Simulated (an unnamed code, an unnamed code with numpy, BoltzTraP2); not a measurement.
# Band extrema and thermoelectric coefficients of NiWO4, part 4 of 5

Aim: where do the bands of NiWO4 have their extrema, how heavy are electrons and holes, and what Seebeck coefficient follows?

unnamed code; DFT LDA+U, scalar-relativistic, plane waves, PAW.

So far, gap on the ground-state mesh (eV): step 2 (a first look on a coarse mesh) 2.75; step 3 (the cell as tabulated) 2.94; step 7 (effective masses) 2.94.

## 8. Transport from the interpolated bands

The bands are interpolated by star functions and summed on a fine mesh. With rigid bands and one relaxation time τ, the Seebeck coefficient is free of τ and the conductivities scale with it.

This step: DFT LDA+U, scalar-relativistic, plane waves, PAW (unnamed code with numpy post-processing).

This step gave:

```
hole density-of-states mass at 300 K     : 7.21 m_e, all valleys
electron density-of-states mass at 300 K : 5.97 m_e, all valleys; rough where light
gap used                                 : 2.921 eV
```

Rigid bands, constant relaxation time; rows that the mesh does not resolve are left out. Transport, by row, the first 40 of 48 rows:

```
T (K)  doping (cm^-3, + holes)  mu - E_VBM (eV)  S x (uV/K)  S y (uV/K)  S z (uV/K)  sigma/tau x (1/(Ω m s))  sigma/tau y (1/(Ω m s))  sigma/tau z (1/(Ω m s))  kappa_e/tau x (W/(m K s))  kappa_e/tau y (W/(m K s))  kappa_e/tau z (W/(m K s))  S² sigma/tau x (W/(m K² s))  S² sigma/tau y (W/(m K² s))  S² sigma/tau z (W/(m K² s))  R_H, B along z (cm³/C)  Lorenz number (1e-8 V²/K²)  conductivity mass (m_e)  minority/majority carriers  mean S with tau ~ 1/DOS (uV/K)
  300                 -1.00e21            2.962      -169.4      -146.1      -168.1                  1.01e19                  4.79e18                  9.12e18                    5.58e13                    2.03e13                    4.64e13                      2.89e11                      1.02e11                      2.58e11                -0.00401                         1.7                     3.52                    8.30e-51                          -106.1
  300                 -3.00e20            2.921      -254.3      -237.8      -259.8                  3.28e18                  1.62e18                  2.89e18                    1.84e13                    6.90e12                    1.47e13                      2.12e11                      9.14e10                      1.95e11                 -0.0163                        1.71                     3.26                    1.40e-49                          -181.2
  300                 -1.00e20             2.89      -341.7      -327.7      -350.4                  1.13e18                  5.60e17                  9.75e17                    6.31e12                    2.39e12                    4.94e12                      1.32e11                      6.01e10                      1.20e11                 -0.0515                        1.71                     3.18                    1.40e-48                          -266.2
  300                 -3.00e19            2.857      -442.6      -429.6      -452.7                  3.42e17                  1.70e17                  2.94e17                    1.91e12                    7.29e11                    1.49e12                      6.71e10                      3.14e10                      6.02e10                  -0.175                        1.71                     3.15                    1.60e-47                          -366.3
  300                 -1.00e19            2.829      -536.4      -523.7      -546.9                  1.14e17                  5.70e16                  9.80e16                    6.40e11                    2.44e11                    4.97e11                      3.30e10                      1.56e10                      2.93e10                  -0.526                        1.71                     3.14                    1.50e-46                          -459.8
  300                 -3.00e18            2.797      -639.9      -627.3      -650.5                  3.44e16                  1.71e16                  2.94e16                    1.92e11                    7.33e10                    1.49e11                      1.41e10                       6.73e9                      1.24e10                   -1.76                        1.71                     3.13                    1.60e-45                          -563.2
  300                 -1.00e18            2.769      -734.5      -721.9      -745.2                  1.15e16                  5.71e15                  9.80e15                    6.41e10                    2.44e10                    4.97e10                       6.19e9                       2.97e9                       5.44e9                   -5.27                        1.71                     3.13                    1.50e-44                          -657.8
  300                 -1.00e17            2.709      -932.9      -920.3      -943.6                  1.15e15                  5.71e14                  9.80e14                     6.41e9                     2.44e9                     4.97e9                       9.98e8                       4.83e8                       8.73e8                   -52.7                        1.71                     3.13                    1.50e-42                          -856.1
  300                  1.00e17           0.2194       970.5       978.1       979.7                  9.10e14                  4.33e14                  6.28e14                     3.80e9                     1.92e9                     2.13e9                       8.57e8                       4.14e8                       6.03e8                    75.9                        1.33                     4.29                    1.50e-42                           857.2
  300                  1.00e18           0.1599       772.1       779.7       781.3                  9.10e15                  4.33e15                  6.28e15                    3.80e10                    1.92e10                    2.13e10                       5.42e9                       2.63e9                       3.83e9                    7.59                        1.33                     4.29                    1.50e-44                           658.9
  300                  3.00e18           0.1315       677.4       685.1       686.7                  2.73e16                  1.30e16                  1.88e16                    1.14e11                    5.77e10                    6.40e10                      1.25e10                       6.09e9                       8.88e9                    2.53                        1.33                     4.29                    1.60e-45                           564.3
  300                  1.00e19           0.1003       573.9       581.5         583                  9.08e16                  4.32e16                  6.27e16                    3.79e11                    1.92e11                    2.13e11                      2.99e10                      1.46e10                      2.13e10                   0.759                        1.33                      4.3                    1.50e-46                             461
  300                  3.00e19           0.0717       479.7       487.4       488.5                  2.71e17                  1.29e17                  1.88e17                    1.13e12                    5.73e11                    6.36e11                      6.25e10                      3.07e10                      4.48e10                   0.253                        1.32                     4.31                    1.60e-47                           367.6
  300                  1.00e20             0.04       377.7       385.2       385.5                  8.93e17                  4.26e17                  6.21e17                    3.69e12                    1.88e12                    2.09e12                      1.27e11                      6.32e10                      9.24e10                  0.0759                        1.32                     4.36                    1.40e-48                           268.2
  300                  3.00e20           0.0101       287.1       294.4       292.6                  2.59e18                  1.24e18                  1.83e18                    1.05e13                    5.41e12                    6.05e12                      2.13e11                      1.08e11                      1.56e11                  0.0253                         1.3                     4.48                    1.50e-49                           184.8
  300                  1.00e21          -0.0258         193         200       193.2                  7.85e18                  3.82e18                  5.68e18                    3.13e13                    1.64e13                    1.84e13                      2.92e11                      1.53e11                      2.12e11                 0.00753                        1.27                     4.88                    1.10e-50                           111.5
  600                 -1.00e21            2.917      -229.9      -194.8      -225.4                  8.55e18                  3.30e18                  7.46e18                    6.45e13                    1.78e13                    5.27e13                      4.52e11                      1.25e11                      3.79e11                -0.00147                        1.17                     4.38                    6.80e-25                          -207.9
  600                 -3.00e20            2.848        -331      -297.9      -327.7                  2.65e18                  1.07e18                  2.32e18                    1.99e13                    5.56e12                    1.61e13                      2.91e11                      9.46e10                      2.49e11                -0.00764                        1.15                      4.2                    8.60e-24                          -298.9
  600                 -1.00e20            2.788      -424.7      -392.2      -421.8                  8.94e17                  3.64e17                  7.81e17                    6.70e12                    1.88e12                    5.40e12                      1.61e11                      5.59e10                      1.39e11                 -0.0252                        1.14                     4.15                    8.10e-23                          -389.6
  600                 -3.00e19            2.726      -528.1      -495.8      -525.3                  2.69e17                  1.10e17                  2.35e17                    2.02e12                    5.66e11                    1.62e12                      7.51e10                      2.70e10                      6.49e10                 -0.0868                        1.14                     4.13                    9.10e-22                          -491.9
  600                 -1.00e19            2.668      -622.6      -590.4        -620                  8.99e16                  3.67e16                  7.84e16                    6.73e11                    1.89e11                    5.42e11                      3.48e10                      1.28e10                      3.01e10                  -0.263                        1.14                     4.12                    8.20e-21                          -586.2
  600                 -3.00e18            2.606      -726.4      -694.2      -723.7                  2.70e16                  1.10e16                  2.35e16                    2.02e11                    5.67e10                    1.63e11                      1.42e10                       5.31e9                      1.23e10                  -0.878                        1.14                     4.12                    9.20e-20                          -689.8
  600                 -1.00e18            2.549        -821      -788.8      -818.4                  8.99e15                  3.68e15                  7.85e15                    6.74e10                    1.89e10                    5.42e10                       6.06e9                       2.29e9                       5.25e9                   -2.64                        1.14                     4.12                    8.30e-19                          -784.4
  600                 -1.00e17             2.43       -1019      -987.2       -1017                  8.99e14                  3.68e14                  7.85e14                     6.74e9                     1.89e9                     5.42e9                       9.35e8                       3.58e8                       8.11e8                   -26.4                        1.14                     4.12                    8.30e-17                          -982.8
  600                  1.00e17           0.5156        1041        1053        1032                  5.59e14                  2.87e14                  3.81e14                     3.09e9                     1.85e9                     1.68e9                       6.06e8                       3.18e8                       4.05e8                    67.9                       0.899                     6.89                    8.30e-17                           990.9
  600                  1.00e18           0.3966       842.8       854.5       833.4                  5.59e15                  2.87e15                  3.80e15                    3.09e10                    1.85e10                    1.68e10                       3.97e9                       2.10e9                       2.64e9                    6.79                       0.899                     6.89                    8.30e-19                           792.5
  600                  3.00e18           0.3398       748.1       759.9       738.7                  1.68e16                  8.61e15                  1.14e16                    9.28e10                    5.54e10                    5.03e10                       9.38e9                       4.97e9                       6.23e9                    2.26                       0.899                      6.9                    9.20e-20                           697.9
  600                  1.00e19           0.2775       644.4       656.1         635                  5.58e16                  2.87e16                  3.80e16                    3.09e11                    1.85e11                    1.68e11                      2.32e10                      1.24e10                      1.53e10                   0.679                         0.9                      6.9                    8.30e-21                           594.2
  600                  3.00e19           0.2206       549.7       561.5       540.3                  1.67e17                  8.60e16                  1.14e17                    9.27e11                    5.54e11                    5.03e11                      5.05e10                      2.71e10                      3.33e10                   0.226                         0.9                     6.91                    9.20e-22                           499.8
  600                  1.00e20           0.1579       446.1       457.9       436.5                  5.55e17                  2.86e17                  3.78e17                    3.08e12                    1.84e12                    1.67e12                      1.10e11                      5.99e10                      7.20e10                  0.0675                       0.903                     6.94                    8.20e-23                             397
  600                  3.00e20              0.1       351.7       363.6       341.6                  1.64e18                  8.48e17                  1.12e18                    9.20e12                    5.51e12                    5.01e12                      2.03e11                      1.12e11                      1.31e11                  0.0222                        0.91                     7.03                    8.90e-24                           304.9
  600                  1.00e21            0.034       248.7         261       237.3                  5.24e18                  2.73e18                  3.55e18                    3.02e13                    1.81e13                    1.66e13                      3.24e11                      1.86e11                      2.00e11                 0.00633                       0.938                     7.34                    7.40e-25                           209.5
  900                 -1.00e21            2.861      -256.2      -221.4      -250.4                  7.58e18                  2.52e18                  6.46e18                    7.34e13                    1.94e13                    5.83e13                      4.97e11                      1.23e11                      4.05e11                 5.51e-4                        1.01                     5.11                    4.00e-16                          -250.5
  900                 -3.00e20             2.76        -360      -325.8      -354.5                  2.33e18                  8.00e17                  1.99e18                    2.20e13                    5.82e12                    1.75e13                      3.01e11                      8.49e10                      2.50e11                -4.38e-4                       0.985                     4.96                    4.90e-15                          -349.8
  900                 -1.00e20            2.673      -454.6      -420.6      -449.3                  7.81e17                  2.71e17                  6.68e17                    7.35e12                    1.94e12                    5.83e12                      1.61e11                      4.79e10                      1.35e11                -0.00325                       0.977                     4.92                    4.50e-14                            -443
  900                 -3.00e19            2.579      -558.3      -524.4      -553.1                  2.35e17                  8.18e16                  2.01e17                    2.21e12                    5.82e11                    1.75e12                      7.32e10                      2.25e10                      6.15e10                 -0.0131                       0.974                      4.9                    5.00e-13                          -546.2
  900                 -1.00e19            2.494        -653      -619.1      -647.8                  7.83e16                  2.73e16                  6.71e16                    7.36e11                    1.94e11                    5.83e11                      3.34e10                      1.05e10                      2.81e10                 -0.0412                       0.973                      4.9                    4.60e-12                          -640.8
  900                 -3.00e18              2.4      -756.7      -722.8      -751.5                  2.35e16                  8.20e15                  2.01e16                    2.21e11                    5.83e10                    1.75e11                      1.35e10                       4.28e9                      1.14e10                  -0.139                       0.973                     4.89                    5.10e-11                          -744.5
  900                 -1.00e18            2.315      -851.4      -817.5      -846.2                  7.83e15                  2.73e15                  6.71e15                    7.36e10                    1.94e10                    5.83e10                       5.68e9                       1.83e9                       4.80e9                   -0.42                       0.973                     4.89                    4.60e-10                          -839.1
  900                 -1.00e17            2.136       -1050       -1016       -1045                  7.83e14                  2.73e14                  6.71e14                     7.36e9                     1.94e9                     5.83e9                       8.63e8                       2.82e8                       7.32e8                   -4.21                       0.973                     4.89                     4.60e-8                           -1038
```

Mean of the diagonal. Seebeck coefficient against p-type doping:

```
p-type doping (cm^-3)  300 K (μV/K)  600 K (μV/K)  900 K (μV/K)
               1.0e17           976          1042          1074
               1.0e18           778           844           876
               3.0e18           683           749           781
               1.0e19           580           645           678
               3.0e19           485           550           583
               1.0e20           383           447           479
               3.0e20           291           352           384
               1.0e21           195           249           281
```

The density of states has structure finer than the step of the table below, so its rows give means over 0.2 eV, whole bins alone (the curve runs from -1.5 to 4.42 eV). Peaks (eV: height): -0.92: 12.0, -0.72: 13.5, -0.54: 13.0, -0.30: 15.1, -0.14: 15.8, 3.82: 13.2, 4.14: 14.4.

Table of density of states by energy, zero at the valence-band maximum; means over each step:

```
energy (eV)  density of states (states/eV/cell)
       -1.4                                9.33
       -1.2                                8.63
       -1.0                                10.7
       -0.8                                10.9
       -0.6                                9.66
       -0.4                                9.97
       -0.2                                11.3
        0.0                                3.34
        0.2                                   0
        0.4                                   0
        0.6                                   0
        0.8                                   0
        1.0                                   0
        1.2                                   0
        1.4                                   0
        1.6                                   0
        1.8                                   0
        2.0                                   0
        2.2                                   0
        2.4                                   0
        2.6                                   0
        2.8                                   0
        3.0                                5.28
        3.2                                4.06
        3.4                                7.33
        3.6                                4.33
        3.8                                10.2
        4.0                                9.45
        4.2                                9.11
```

Settings: bands on 10×8×8 points, 1216 star functions (5 a point), sums on 50×42×48; no shift of the gap.

Measured cost of this study's runs, whether or not they are used above (unnamed code, LDA+U, spin-polarised, NiWO4, 12 atoms, cutoff 420 eV), all on 4 threads of Intel Xeon at 2.50GHz (Skylake/Cascade Lake), shared host:

| run | k-mesh | dense mesh | runs | wall time |
| --- | --- | --- | --- | --- |
| SCF | 4×4×4 | – | 1 | 65 s |
| relaxation of atoms | 6×4×6 | – | 1 | 13 min |
| SCF, dense-mesh levels and bands, from a saved state | 6×4×6 | 10×8×8 | 1 | 5.1 min |
| SCF and states at listed k-points, from a saved state | 6×4×6 | – | 3 | 1.7 to 4.1 min each |

Each time is that of one step. Some steps read the files of earlier runs, which need not all be listed here.

(Part 4 of 5 ends here.)

[Launcher and loader lines and one remark on files are left out of these logs.]

[Logs are printed without paths, hosts, clocks, repeated set-up lines and the standing remarks that a program may print on its own settings, such as how far it seeks lower states.]

[Hosts, paths, dates, database ids (printed as entryN), source tags and the programs' standing remarks are cut or masked in the printed files.]
